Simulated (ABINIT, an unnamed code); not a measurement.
Planning a run of the unnamed code on P2Ru (Pnnm). The input:

```yaml
crystal:
  lattice:
    - [5.1169, 0.0, 0.0]
    - [0.0, 5.8915, 0.0]
    - [0.0, 0.0, 2.8709]
  atoms:
    - { symbol: P, position: [0.1617, 0.3727, 0.0] }
    - { symbol: P, position: [0.8383, 0.6273, 0.0] }
    - { symbol: P, position: [0.6617, 0.1273, 0.5] }
    - { symbol: P, position: [0.3383, 0.8727, 0.5] }
    - { symbol: Ru, position: [0.0, 0.0, 0.0] }
    - { symbol: Ru, position: [0.5, 0.5, 0.5] }
kpoints:
  mp_grid: { grid: [4, 2, 4] }
hamiltonian:
  xc: lda
  pseudopotentials: { kind: nc, accuracy: standard }
scf:
  occupations: { method: fixed }
gw:
  n_empty_bands: 155
  ecut_chi: 176.87
  qp_bands: [v2, c2]
  qp_kpoints: [[0.0, 0.5, 0.5], [0.0, 0.0, 0.25], [0.0, 0.0, 0.0]]
  screening: { model: godby_needs }
  pair_densities: pseudo
  plasmon_pole_fit_frequency: 28.7828
basis:
  ecutwfc: 1088.46
```

```sh
dft run input.yaml --threads 16 --pin off --max-ram 29491MiB --backend cpu --events-out ev --progress --plain --runs-dir out
```

Question: Estimate wall time and host memory on 16 threads of Arm Neoverse V2, shared host.

It took 21 s; on shared hardware allow 11 s to 42 s. Peak host memory was 3.0 GiB. The sizes that set the cost: 7043 plane waves a state, 18 irreducible k points, 449 plane waves in the screening and 8 SCF cycles.

The screening grows as filled bands × empty bands × pairs of k points, times the square of the screening basis for the matrix.

[Paths, hosts, dates, memory and timing lines, banners, echoed tables and standing remarks are left out of the program output.]

[Logs are printed without paths, hosts, clocks, repeated set-up lines and the standing remarks that a program may print on its own settings, such as how far it seeks lower states.]

[Runs of the session that timed out or met a known fault of the program may be left out.]

[Hosts, paths, dates, database ids (printed as entryN), source tags and the programs' standing remarks are cut or masked in the printed files.]

[G0W0 gaps are taken among the corrected bands and points alone; a level outside them can change the order at an edge.]

[Where the unnamed code stands beside ABINIT at settings called matched, ABINIT's density can come from a denser mesh and the files from another edition; pairs whose starting gaps differed by over 0.03 eV were left out, so agreement reads better than it is.]
